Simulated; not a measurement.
# Effective band structure of BaN2 with random displacements of 0.13 Å

Wanted: the spectral function A(k,E) of BaN2 with random displacements of 0.13 Å along the parent's path. Spin–orbit coupling is left out of the bands unless a step names it.

Calculated with an electronic-structure code; DFT, LDA, plane-wave PAW, default files, scalar-relativistic.

Most raw output is cut from this account.

### 1. The starting structure

The cell holds 24 atoms: 8 Ba and 16 N. Cell: a = 7.171 Å, b = 8.466 Å, c = 8.466 Å, α = 62.5°, β = 77.3°, γ = 77.3°. It derives from BaN2. How the cell was made: thermal; rms displacement (Å): 0.13.

As a file:

```cif
data_structure
_symmetry_space_group_name_H-M 'P 1'
_symmetry_Int_Tables_number 1
_cell_length_a 7.1712
_cell_length_b 8.4661
_cell_length_c 8.4661
_cell_angle_alpha 62.541
_cell_angle_beta 77.334
_cell_angle_gamma 77.334
_cell_volume 440.83
loop_
_atom_site_label
_atom_site_type_symbol
_atom_site_fract_x
_atom_site_fract_y
_atom_site_fract_z
_atom_site_occupancy
Ba1 Ba 0.99988 0.47142 0.29357 1
Ba2 Ba 0.99804 0.96804 0.77671 1
Ba3 Ba 0.51234 0.22653 0.51275 1
Ba4 Ba 0.48992 0.72537 0.02601 1
Ba5 Ba 0.01004 0.52864 0.70846 1
Ba6 Ba 0.00876 0.02078 0.22942 1
Ba7 Ba 0.50875 0.27018 0.96450 1
Ba8 Ba 0.48700 0.78642 0.46404 1
N9 N 0.19054 0.60174 0.91516 1
N10 N 0.22134 0.07730 0.43629 1
N11 N 0.71099 0.33866 0.19517 1
N12 N 0.72956 0.84055 0.70859 1
N13 N 0.78813 0.80838 0.15303 1
N14 N 0.81452 0.30950 0.67463 1
N15 N 0.28538 0.57864 0.38479 1
N16 N 0.28921 0.06517 0.91391 1
N17 N 0.80760 0.42182 0.05257 1
N18 N 0.77770 0.91672 0.56261 1
N19 N 0.28196 0.17849 0.30339 1
N20 N 0.29508 0.67877 0.79393 1
N21 N 0.18724 0.19166 0.85104 1
N22 N 0.20512 0.71920 0.32010 1
N23 N 0.70916 0.96356 0.06145 1
N24 N 0.71786 0.43610 0.59722 1
```

### 2. Unfolding onto the small cell

The supercell folds the bands of 4 small cells together. Projecting each state on the small cell's wave vectors undoes that and gives the initial-state part of what angle-resolved photoemission maps, without matrix elements.

input.yaml reads:

```yaml
crystal:
  lattice:
    - [-7.1712, 0.0, 0.0]
    - [-1.8562701881, -4.3946, 6.9940582946]
    - [-1.8562701881, 4.3946, 6.9940582946]
  atoms:
    - { symbol: Ba, position: [0.9998841412, 0.4714163195, 0.2935739308] }
    - { symbol: Ba, position: [0.9980396084, 0.9680367336, 0.7767097467] }
    - { symbol: Ba, position: [0.5123408654, 0.2265313993, 0.512754107] }
    - { symbol: Ba, position: [0.4899183796, 0.7253690084, 0.0260075967] }
    - { symbol: Ba, position: [0.0100368899, 0.5286401527, 0.7084612826] }
    - { symbol: Ba, position: [0.0087568461, 0.0207824335, 0.2294154531] }
    - { symbol: Ba, position: [0.5087455529, 0.2701847203, 0.9644980756] }
    - { symbol: Ba, position: [0.4870016477, 0.7864150083, 0.4640398045] }
    - { symbol: "N", position: [0.1905421638, 0.6017366636, 0.9151647914] }
    - { symbol: "N", position: [0.2213380879, 0.0773032547, 0.4362938445] }
    - { symbol: "N", position: [0.7109888141, 0.3386577235, 0.1951722061] }
    - { symbol: "N", position: [0.7295615001, 0.8405480096, 0.7085885074] }
    - { symbol: "N", position: [0.7881344486, 0.808383588, 0.1530334573] }
    - { symbol: "N", position: [0.8145216711, 0.3095001234, 0.674629787] }
    - { symbol: "N", position: [0.2853785277, 0.5786387566, 0.3847899467] }
    - { symbol: "N", position: [0.2892064167, 0.065173042, 0.9139148313] }
    - { symbol: "N", position: [0.8076017137, 0.4218249456, 0.0525663682] }
    - { symbol: "N", position: [0.7776973358, 0.9167178744, 0.5626066701] }
    - { symbol: "N", position: [0.2819624423, 0.1784862292, 0.3033949528] }
    - { symbol: "N", position: [0.2950756612, 0.6787746574, 0.7939260508] }
    - { symbol: "N", position: [0.187240984, 0.1916604783, 0.8510422243] }
    - { symbol: "N", position: [0.2051157379, 0.7191987591, 0.3200988515] }
    - { symbol: "N", position: [0.7091619995, 0.9635563246, 0.0614484302] }
    - { symbol: "N", position: [0.7178642784, 0.4361004862, 0.5972235073] }
kpoints:
  mp_grid: { grid: [4, 4, 4] }
scf:
  occupations: { method: fermi_dirac, width: 0.02 }
  n_extra_bands: 22
hamiltonian:
  xc: lda
  pseudopotentials: { kind: paw }
output:
  forces: true
  stress: true
  dos:
    projected:
      site_lists:
        Ba: [0, 1, 2, 3, 4, 5, 6, 7]
        "N": [8, 9, 10, 11, 12, 13, 14, 15, 16, 17, 18, 19, 20, 21, 22, 23]
    de: 0.05
    e_range: [-30, 12]
    method: { smearing: { sigma: 0.1, scheme: gaussian } }
  eigenstates:
    kpoints:
      - [0.0, 0.0, 0.0]
      - [0.0, -0.0700996, 0.0700996]
      - [0.0, -0.1401992, 0.1401992]
      - [0.0, -0.2102988, 0.2102988]
      - [0.0, -0.2803984, 0.2803984]
      - [0.0, -0.350498, 0.350498]
      # [... 32 more points ...]
      - [0.0, 0.3375255, -0.3375255]
      - [0.0, 0.41876275, -0.41876275]
    e_range: [-7.0, 6.0]
    unfold: { supercell_matrix: [[-1, -1, 0], [1, -1, 1], [-1, 1, 1]] }
```

The run is started by

```console
$ dft run input.yaml --threads 2 --pin off --max-ram 6144MiB --backend cpu --events-out ev --progress --plain --runs-dir out
```

It took 9.3 min on 2 threads of Arm Neoverse N1, shared host; peak memory 2 GiB; 19 min of CPU time.

Numbers from this step:

- free energy: -52230.8182 eV
- energy at zero smearing: -52230.8069 eV
- smearing term TS: 0.02262 eV
- Fermi energy: 9.481 eV
- symmetry operations: 1
- pressure: 2.493 GPa
- zero of energy: Fermi level
- share of occupied states in no projected shell: 0.0354 of the occupied states in the window
- DOS at the Fermi level: 15.71 states/eV/cell

A(k,E), total over k along the path and E. Zero: Fermi level.

Ten even steps from '0' (0.02 eV⁻¹) to '9' (4.33 eV⁻¹), each cell a mean:
```
533223212212534545556664336422
353332232111354334442223455555
555324542112355655410001113521
323553111232003332000000000153
122222000010000100000000000014
113322333564111111124300144101
432332236644432332453452344511
445425662113436456410039711376
444355310000266444310135552379
443320130000032443333440135421
000000002000210000234400000000
000000001212100000000000000000
000000000121000000000000000000
000000000000000000000000000000
000000000000000000000000000000
000000000000000000000000000000
000000000000000000000000000000
000000000000000000000000000000
000000000000000000000000000000
001111111111111011111111111000
233433444433433223344444443233
444455444444444444443355545433
```
Columns: k along the path (Å⁻¹) from 0 to 4.67 (not evenly spaced); rows upwards: E (eV) from -6.7 to 3.42.

Peaks of A(k,E) at the labelled points: for each region the eleven nearest the zero at most, each over 6 % of that point's highest, and the highest may be left out; weight and spread sum the levels within three half widths or 0.3 eV, so near peaks share levels. Peaks of the spectral function, the first 40 of 84 rows:

| point | weight on | E (eV) | A (1/eV) | weight near the peak | rms spread of levels (eV) |
| --- | --- | --- | --- | --- | --- |
| Γ | total | -5.68 | 0.761 | 0.318 | 0.099 |
| Γ | total | -0.82 | 4.271 | 1.82 | 0.111 |
| Γ | total | -0.7 | 3.355 | 1.964 | 0.126 |
| Γ | total | -0.06 | 3.628 | 0.844 | 0 |
| Γ | total | 0.34 | 3.321 | 0.949 | 0.113 |
| Γ | total | 0.64 | 1.466 | 0.838 | 0.191 |
| Γ | total | 1.64 | 3.309 | 1.005 | 0.073 |
| Γ | total | 2.34 | 3.929 | 1.627 | 0.08 |
| Γ | total | 2.46 | 4.175 | 1.733 | 0.106 |
| Γ | total | 2.72 | 1.405 | 1.236 | 0.157 |
| Γ | total | 3.32 | 4.421 | 1.64 | 0.091 |
| C | total | -1.06 | 3.459 | 0.913 | 0.048 |
| C | total | -0.72 | 0.796 | 0.241 | 0.116 |
| C | total | 0.06 | 4.742 | 1.549 | 0.063 |
| C | total | 0.38 | 1.95 | 1.255 | 0.133 |
| C | total | 0.88 | 3.324 | 0.865 | 0.032 |
| C | total | 2 | 1.014 | 0.369 | 0.101 |
| C | total | 2.2 | 1.153 | 0.93 | 0.183 |
| C | total | 2.44 | 3.086 | 1.525 | 0.131 |
| C | total | 2.54 | 3.267 | 1.37 | 0.088 |
| C | total | 2.9 | 0.965 | 0.516 | 0.181 |
| C | total | 3.28 | 0.975 | 0.548 | 0.162 |
| C_2 | total | -1.06 | 3.459 | 0.913 | 0.048 |
| C_2 | total | -0.72 | 0.796 | 0.241 | 0.116 |
| C_2 | total | 0.06 | 4.742 | 1.549 | 0.063 |
| C_2 | total | 0.38 | 1.95 | 1.255 | 0.133 |
| C_2 | total | 0.88 | 3.324 | 0.865 | 0.032 |
| C_2 | total | 2 | 1.014 | 0.369 | 0.101 |
| C_2 | total | 2.2 | 1.153 | 0.93 | 0.183 |
| C_2 | total | 2.44 | 3.086 | 1.525 | 0.131 |
| C_2 | total | 2.54 | 3.267 | 1.37 | 0.088 |
| C_2 | total | 2.9 | 0.965 | 0.516 | 0.181 |
| C_2 | total | 3.28 | 0.975 | 0.548 | 0.162 |
| Y_2 | total | -2.2 | 3.713 | 0.932 | 0 |
| Y_2 | total | -0.68 | 0.415 | 0.186 | 0.13 |
| Y_2 | total | -0.54 | 0.428 | 0.165 | 0.106 |
| Y_2 | total | -0.06 | 0.497 | 0.069 | 0 |
| Y_2 | total | 0.34 | 3.63 | 0.939 | 0.077 |
| Y_2 | total | 0.78 | 4.221 | 1.839 | 0.148 |
| Y_2 | total | 1.06 | 3.327 | 1.581 | 0.137 |

The DOS has structure finer than the step of the table below, so its rows give means over 2 eV, whole bins alone (the curve runs from -30.0 to 3.23 eV). Peaks (eV: height): total -28.0: 39.2, -13.2: 54.8, -9.9: 33.2, -7.8: 28.9; N 2p -7.8: 25.3, -6.7: 14.6, -6.2: 19.1, 0.5: 13.2; N 2s -24.3: 9.50, -23.8: 12.2, -21.2: 7.30, -9.9: 17.2; Ba 5p -13.2: 51.2; Ba 6p -7.8: 2.39, -6.7: 1.24, -6.2: 1.62.

Table of DOS by E, zero at the Fermi level; means over each step; values in states/eV/cell:

| E (eV) | total | N 2p | N 2s | Ba 5p | Ba 6p | Ba 6s | Ba 5s |
| --- | --- | --- | --- | --- | --- | --- | --- |
| -28 | 8.00 | 0.162 | 0.0469 | 0.00156 | 0 | 0.193 | 7.60 |
| -26 | 0 | 0 | 0 | 0 | 0 | 0 | 0 |
| -24 | 6.00 | 1.72 | 4.00 | 0.0309 | 0 | 0.182 | 0 |
| -22 | 1.97 | 0.482 | 1.39 | 0.0178 | 0 | 0.0642 | 0 |
| -20 | 0.0291 | 0.00691 | 0.0207 | 3.2e-4 | 0 | 0.00102 | 0 |
| -18 | 0 | 0 | 0 | 0 | 0 | 0 | 0 |
| -16 | 0 | 0 | 0 | 0 | 0 | 0 | 0 |
| -14 | 22.6 | 1.91 | 0.470 | 20.0 | 0 | 0.208 | 0 |
| -12 | 1.42 | 0.0486 | 0.0103 | 1.36 | 0 | 0.00407 | 0 |
| -10 | 8.00 | 2.79 | 4.14 | 0.842 | 0 | 0.164 | 0 |
| -8 | 13.2 | 11.5 | 0.335 | 5.9e-5 | 0.890 | 0.329 | 0 |
| -6 | 10.8 | 7.86 | 1.64 | 0 | 0.662 | 0.394 | 0 |
| -4 | 0 | 0 | 0 | 0 | 0 | 0 | 0 |
| -2 | 2.45 | 1.58 | 0.00515 | 0 | 0.00539 | 0.0279 | 0 |
| 0 | 12.8 | 9.77 | 0.0399 | 0 | 0.0533 | 0.214 | 0 |
| 2 | 8.92 | 1.76 | 0.283 | 0 | 0.0470 | 1.74 | 0 |

Sums over each group's atoms; a table of it gives point samples, which can step over narrow peaks. Table of DOS of the group by E, zero at the Fermi level; values in states/eV:

| E (eV) | N: N 2p | N: N 2s | Ba: Ba 5p | Ba: Ba 6p | Ba: Ba 6s | Ba: Ba 5s |
| --- | --- | --- | --- | --- | --- | --- |
| -28 | 0.653 | 0.187 | 0.00634 | 0 | 0.736 | 34.1 |
| -26 | 0 | 0 | 0 | 0 | 0 | 0 |
| -24 | 3.48 | 8.05 | 0.0582 | 0 | 0.338 | 0 |
| -22 | 0.477 | 1.33 | 0.0137 | 0 | 0.0574 | 0 |
| -20 | 0 | 0 | 0 | 0 | 0 | 0 |
| -18 | 0 | 0 | 0 | 0 | 0 | 0 |
| -16 | 0 | 0 | 0 | 0 | 0 | 0 |
| -14 | 2.67 | 0.768 | 17.1 | 0 | 0.234 | 0 |
| -12 | 0 | 0 | 0 | 0 | 0 | 0 |
| -10 | 9.00 | 12.8 | 2.16 | 0 | 0.556 | 0 |
| -8 | 22.8 | 0.379 | 0 | 1.66 | 0.448 | 0 |
| -6 | 9.53 | 1.64 | 0 | 0.797 | 0.339 | 0 |
| -4 | 0 | 0 | 0 | 0 | 0 | 0 |
| -2 | 0.724 | 0.00194 | 0 | 0.00190 | 0.00839 | 0 |
| 0 | 10.7 | 0.0459 | 0 | 0.0658 | 0.246 | 0 |
| 2 | 1.16 | 0.152 | 0 | 0.0268 | 1.17 | 0 |

This run's widths, added to any smearing of the DOS itself: Gaussian 0.35 eV, Lorentzian 0.2 eV plus 0.08 an eV of depth. The intensity by binding energy, zero at the Fermi level; values in % of the maximum within 13 eV:

| binding energy (eV) | 21.2 eV | 100 eV | 400 eV | 1486.7 eV | 5950 eV |
| --- | --- | --- | --- | --- | --- |
| 0 | 35.9 | 32.8 | 8.43 | 1.18 | 0.665 |
| 2 | 8.73 | 8.67 | 3.04 | 0.897 | 0.708 |
| 4 | 4.60 | 5.90 | 3.31 | 1.33 | 1.06 |
| 6 | 62.2 | 71.9 | 31.6 | 7.30 | 3.62 |
| 8 | 99.0 | 99.2 | 33.0 | 7.24 | 4.46 |
| 10 | - | 76.1 | 68.1 | 25.8 | 16.6 |
| 12 | - | 15.0 | 32.4 | 29.6 | 29.0 |
| 14 | - | 33.1 | 92.6 | 91.5 | 91.3 |
| 16 | - | 5.40 | 11.6 | 10.5 | 10.4 |
| 18 | - | 3.75 | 5.72 | 4.10 | 3.96 |
| 20 | - | 7.34 | 8.25 | 3.79 | 3.11 |
| 22 | - | 18.3 | 18.4 | 6.44 | 4.28 |
| 24 | - | 33.7 | 33.1 | 11.1 | 7.34 |
| 26 | - | 11.4 | 17.4 | 11.0 | 13.8 |
| 28 | - | 14.6 | 37.2 | 31.2 | 44.4 |

Maxima picked by a test of local sharpness, so broad peaks and shoulders can be missing; peaks within 0.45 eV of a curve's cut are left out. Valence peaks, by row:

| photon energy (eV) | binding energy (eV) | height (% of the maximum within 13 eV) | main shell | its share (%) |
| --- | --- | --- | --- | --- |
| 21.2 | 7.9 | 100 | N 2p | 99.75 |
| 21.2 | 6.6 | 80.47 | N 2p | 99.72 |
| 21.2 | 0.4 | 54.61 | N 2p | 99.97 |
| 100 | 27.9 | 14.73 | Ba 5s | 75.51 |
| 100 | 23.9 | 33.99 | N 2s | 74.88 |
| 100 | 13.45 | 41.86 | Ba 5p | 57.24 |
| 100 | 9.8 | 80.77 | N 2s | 60.61 |
| 100 | 7.95 | 100 | N 2p | 90.8 |
| 100 | 6.6 | 93.47 | N 2p | 77.34 |
| 100 | 0.4 | 49.64 | N 2p | 98.32 |
| 400 | 27.95 | 37.28 | Ba 5s | 91.69 |
| 400 | 23.9 | 33.26 | N 2s | 83.85 |
| 400 | 13.4 | 125.4 | Ba 5p | 92.75 |
| 400 | 9.85 | 71.53 | N 2s | 75.24 |
| 400 | 7.95 | 33.15 | N 2p | 62.56 |
| 400 | 6.65 | 41.37 | N 2s | 54.73 |
| 400 | 0.4 | 12.46 | N 2p | 89.45 |
| 1487 | 27.95 | 31.3 | Ba 5s | 96.58 |
| 1487 | 24 | 11.1 | N 2s | 67.62 |
| 1487 | 13.4 | 125.5 | Ba 5p | 98.29 |
| 1487 | 9.85 | 26.71 | N 2s | 54.71 |
| 1487 | 6.7 | 9.566 | N 2s | 64.04 |
| 5950 | 28 | 44.51 | Ba 5s | 98.53 |
| 5950 | 13.4 | 125.5 | Ba 5p | 99.14 |
| 5950 | 9.85 | 16.96 | Ba 5p | 67.32 |
| 5950 | 6.75 | 4.752 | N 2s | 44.13 |

The intensity has structure finer than the step of the table below, so its rows give means over 2 eV, whole bins alone (the curve runs from -30.0 to 1.43 eV). Peaks (eV: height): N K -7.9: 100.0, -0.6: 53.5; N K, E along x -7.9: 111, -0.6: 68.6; N K, E along y -23.9: 16.5, -9.9: 49.4, -6.7: 92.4, -0.6: 24.3; N K, E along z -8.0: 121, -0.5: 65.8.

Shapes are the site's partial DOS without matrix elements, which overweights lines from ligand s bands. Table of intensity by emission energy less the core level's binding energy, zero at the Fermi level; means over each step; values in % of the unpolarised maximum:

| emission energy less the core level's binding energy (eV) | N K | N K, E along x | N K, E along y | N K, E along z |
| --- | --- | --- | --- | --- |
| -28 | 1.33 | 1.04 | 1.99 | 0.959 |
| -26 | 2.65 | 1.64 | 5.04 | 1.28 |
| -24 | 7.29 | 4.54 | 14.3 | 3.01 |
| -22 | 4.57 | 2.93 | 8.85 | 1.92 |
| -20 | 2.07 | 1.34 | 3.82 | 1.05 |
| -18 | 1.25 | 1.02 | 1.82 | 0.912 |
| -16 | 2.32 | 2.11 | 2.89 | 1.96 |
| -14 | 10.5 | 9.78 | 12.3 | 9.42 |
| -12 | 7.50 | 6.67 | 9.33 | 6.49 |
| -10 | 26.2 | 21.6 | 37.1 | 19.8 |
| -8 | 81.1 | 88.6 | 60.6 | 94.1 |
| -6 | 57.0 | 53.7 | 66.3 | 50.9 |
| -4 | 5.77 | 5.43 | 6.57 | 5.29 |
| -2 | 15.5 | 19.5 | 8.52 | 18.5 |
| 0 | 30.6 | 37.4 | 13.7 | 37.3 |

Window up to 3.2 eV. Shell moments, by row:

| element | shell | occupied states an atom | centre of occupied part (eV) | rms width of occupied part (eV) | centre up to the window's top (eV) | rms width up to the window's top (eV) |
| --- | --- | --- | --- | --- | --- | --- |
| Ba | 5s | 1.899 | -27.98 | 0.1566 | -27.98 | 0.1566 |
| Ba | 6s | 0.4113 | -12.64 | 8.311 | -3.623 | 9.147 |
| Ba | 5p | 5.554 | -13.34 | 0.9054 | -13.34 | 0.9054 |
| Ba | 6p | 0.3941 | -7.097 | 1.146 | -6.578 | 2.387 |
| N | 2s | 1.51 | -15.54 | 7.275 | -14.97 | 7.834 |
| N | 2p | 3.994 | -7.986 | 5.538 | -6.242 | 6.098 |

The broadened DOS, unweighted empty DOS by E, zero at the Fermi level; read off at these points:

| E (eV) | broadened DOS, unweighted empty DOS (states/eV/cell) |
| --- | --- |
| -0.93 | 1.9e-4 |
| -0.82 | 0.00127 |
| -0.72 | 0.00716 |
| -0.62 | 0.0331 |
| -0.53 | 0.126 |
| -0.42 | 0.397 |
| -0.33 | 1.04 |
| -0.23 | 2.28 |
| -0.12 | 4.21 |
| -0.03 | 6.67 |
| 0.07 | 9.24 |
| 0.17 | 11.5 |
| 0.28 | 13.1 |
| 0.38 | 14.2 |
| 0.47 | 14.8 |
| 0.57 | 14.9 |
| 0.68 | 14.4 |
| 0.78 | 13.3 |
| 0.88 | 11.7 |
| 0.97 | 9.63 |
| 1.07 | 7.53 |
| 1.18 | 5.73 |
| 1.27 | 4.56 |
| 1.38 | 4.13 |
| 1.48 | 4.35 |
| 1.57 | 4.95 |
| 1.68 | 5.70 |
| 1.77 | 6.48 |
| 1.88 | 7.29 |
| 1.98 | 8.19 |
| 2.08 | 9.18 |
| 2.17 | 10.2 |
| 2.27 | 11.2 |
| 2.38 | 12.2 |
| 2.48 | 13.0 |
| 2.58 | 13.6 |
| 2.67 | 14.0 |

Recipe: projected DOS times atomic cross section and asymmetry factor (unpolarised light, 90° from the beam), occupied states only, Fermi edge at 300 K, a Lorentzian width of 0.2 eV growing by 0.08 eV per eV of binding energy, and a resolution of 0.35 eV. Curves are cut 10 eV under the photon energy, above any shell that the free atom's threshold puts out of reach, or at the lower edge of the window: 8.8 eV at 21.2 eV, 30 eV at 100 eV, 30 eV at 400 eV, 30 eV at 1486.7 eV and 30 eV at 5950 eV. Matrix elements of the solid and inelastic losses aren't modelled, nor non-dipole terms, which matter above 3 keV.

Share of each shell in the spectrum's area (%), by photon energy:

| shell | 21.2 eV | 100 eV | 400 eV | 1486.7 eV | 5950 eV |
| --- | --- | --- | --- | --- | --- |
| Ba 5s | 0.0 | 4.5 | 14.1 | 19.7 | 29.0 |
| Ba 5p | 0.0 | 7.7 | 37.7 | 63.3 | 64.8 |
| N 2s | 0.0 | 31.4 | 34.8 | 15.0 | 5.3 |
| N 2p | 99.8 | 56.2 | 13.0 | 1.4 | 0.1 |

Cross sections used, in Mb an electron:

| shell | 21.2 eV | 100 eV | 400 eV | 1486.7 eV | 5950 eV |
| --- | --- | --- | --- | --- | --- |
| Ba 5s | - | 0.064 | 0.012 | 0.0014 | 1.1e-4 |
| Ba 5p | - | 0.047 | 0.010 | 0.0014 | 7.3e-5 |
| N 2s | - | 0.23 | 0.016 | 5.8e-4 | 1.0e-5 |
| N 2p | 3.1 | 0.17 | 0.0026 | 2.8e-5 | 1.2e-7 |

At the Fermi level the DOS is 15.71 states/eV a cell, and on the broadened curves N 2p holds 74 % of the total there.

(Part 1 of 2 ends here.)

[Logs are printed without paths, hosts, clocks, repeated set-up lines and the standing remarks that a program may print on its own settings, such as how far it seeks lower states.]

[Hosts, paths, dates, database ids (printed as entryN), source tags and the programs' standing remarks are cut or masked in the printed files.]

[Maps of the electrostatic potential energy from the program leave out the sawtooth potential of an applied field or a dipole correction, so their vacuum need not be flat; work functions include it.]
